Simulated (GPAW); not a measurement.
Consider Sr2MgReO6 (I4/m).

```xyz
10
Lattice="-2.8103 2.8103 4.0181 2.8103 -2.8103 4.0181 2.8103 2.8103 -4.0181" Properties=species:S:1:pos:R:3 pbc="T T T"
Re    0.0000    0.0000    0.0000
Sr    0.0000    2.8103    2.0090
Sr    2.8103    0.0000    2.0090
Mg    0.0000    0.0000    4.0181
O     4.0815    1.1750    0.0000
O    -1.2711    1.6354    4.0181
O     1.1750    1.5392    0.0000
O     1.6354    1.2711    4.0181
O     0.0000    0.0000    6.0879
O     0.0000    0.0000    1.9483
```

Absorber: atom 9, with 1 Re at 1.95 Å and 1 Mg at 2.07 Å (linear, site symmetry 4). Method: GPAW, LDA, excited-electron core hole (neutral cell), 10-atom cell with 5.6 Å between holes, 6×6×6 k points, dipole transitions, Gaussian full width 0.9 eV up to 4 eV, rising linearly to 3.5 eV at 25 eV, without spin-orbit coupling.

Predict the near-edge structure at the O K edge.

Main maxima up to 24 eV above the zero (height): 0.2 eV (1.04), 4.5 eV (3.12), 10.5 eV (1.64) and 17.9 eV (0.82). A K edge sees empty p states; the first features are O p mixed into the empty d states of the Re neighbours, and the broad ones above probably into the cations' higher empty bands. The total-energy difference is 534.01 eV. One term is added: -8.83 eV, since the hole is spin-paired here and a spin-polarised one costs that much less in the free atom (computed apart). The photon energy is then 525.18 eV. The functional leaves an error in such absolute values: in the free atom LDA prices this hole 4.1 eV below PBE (computed apart), and PBE is itself good to a few eV.

The O K spectrum (energy from the lowest empty level; intensity scaled to a mean of 1 over the first 20 eV; polarised curves are means over the symmetry-equivalent atoms):

```tsv
E (eV)	isotropic	ε ⊥ c	ε ∥ c
-2.0	0.00	0.00	0.00
-1.5	0.00	0.00	0.00
-1.0	0.01	0.02	0.00
-0.5	0.22	0.32	0.02
0.0	0.91	1.33	0.08
0.5	0.82	1.20	0.06
1.0	0.16	0.24	0.01
1.5	0.01	0.01	0.00
2.0	0.02	0.03	0.01
2.5	0.13	0.16	0.07
3.0	0.50	0.53	0.44
3.5	1.36	1.23	1.62
4.0	2.54	2.10	3.42
4.5	3.12	2.59	4.19
5.0	2.66	2.34	3.28
5.5	1.81	1.74	1.95
6.0	1.02	1.06	0.93
6.5	0.59	0.65	0.46
7.0	0.57	0.63	0.43
7.5	0.79	0.77	0.84
8.0	1.18	0.90	1.72
8.5	1.51	1.05	2.43
9.0	1.59	1.19	2.38
9.5	1.56	1.28	2.12
10.0	1.60	1.28	2.24
10.5	1.64	1.22	2.49
11.0	1.57	1.11	2.48
11.5	1.37	0.97	2.17
12.0	1.12	0.78	1.78
12.5	0.88	0.61	1.43
13.0	0.69	0.48	1.11
13.5	0.54	0.40	0.81
14.0	0.44	0.37	0.58
14.5	0.40	0.37	0.44
15.0	0.41	0.43	0.37
15.5	0.48	0.56	0.33
16.0	0.58	0.72	0.32
16.5	0.69	0.88	0.32
17.0	0.77	0.99	0.33
17.5	0.81	1.05	0.34
18.0	0.82	1.05	0.36
18.5	0.81	1.02	0.39
19.0	0.78	0.97	0.41
19.5	0.76	0.92	0.44
20.0	0.74	0.87	0.48
20.5	0.73	0.82	0.54
21.0	0.72	0.77	0.61
21.5	0.71	0.72	0.69
22.0	0.70	0.66	0.79
22.5	0.70	0.61	0.87
23.0	0.69	0.58	0.92
23.5	0.69	0.57	0.92
24.0	0.67	0.57	0.88
24.5	0.66	0.59	0.80
25.0	0.65	0.62	0.70
25.5	0.64	0.66	0.61
26.0	0.64	0.70	0.53
26.5	0.65	0.74	0.47
27.0	0.67	0.79	0.43
27.5	0.70	0.85	0.40
28.0	0.74	0.91	0.39
28.5	0.78	0.97	0.40
29.0	0.83	1.03	0.42
29.5	0.88	1.08	0.47
30.0	0.92	1.10	0.55
30.5	0.94	1.10	0.64
31.0	0.96	1.06	0.75
31.5	0.96	1.00	0.87
32.0	0.95	0.93	1.00
```

The primitive cell holds an odd number of electrons, so a spin-paired run has to come out metallic; that is right for a metal, but some such compounds are magnetic or distorted insulators. The crystal has 2 inequivalent O sites and not all are shown here, while a measurement adds them all. The holes are only 5.6 Å apart, so the shape is probably not converged with cell size; no larger cell was run here. The mesh is coarse (0.26 Å⁻¹ between points), so small maxima may be mesh ripples. The structure is a computed Materials Project entry and may be a hypothetical form.

What the underlying runs cost (GPAW, LDA, Sr2MgReO6, 10 atoms, k-mesh 5×5×5, cutoff 500 eV), all on 4 MPI ranks of Intel Xeon Platinum 8488C (Sapphire Rapids), shared host:

| run | spectrum's k-mesh | empty bands | core hole | wall time |
| --- | --- | --- | --- | --- |
| SCF | – | – | – | 50 s |
| core-level spectrum | 6×6×6 | 84 | XCH | 94 s |

[Banner, clock and machine lines of the logs are left out without a mark of their own.]

[Logs are printed without paths, hosts, clocks, repeated set-up lines and the standing remarks that a program may print on its own settings, such as how far it seeks lower states.]

[Hosts, paths, dates, database ids (printed as entryN), source tags and the programs' standing remarks are cut or masked in the printed files.]

[Lists of maxima count a maximum above −3 eV only where it reaches 4 % of the highest in the window and stands out from its surroundings by 2 % of it (1.5 % where it reaches 55 %); shoulders and weaker maxima are passed over, and of the rest the first, up to two pre-edge ones and the few strongest are named.]
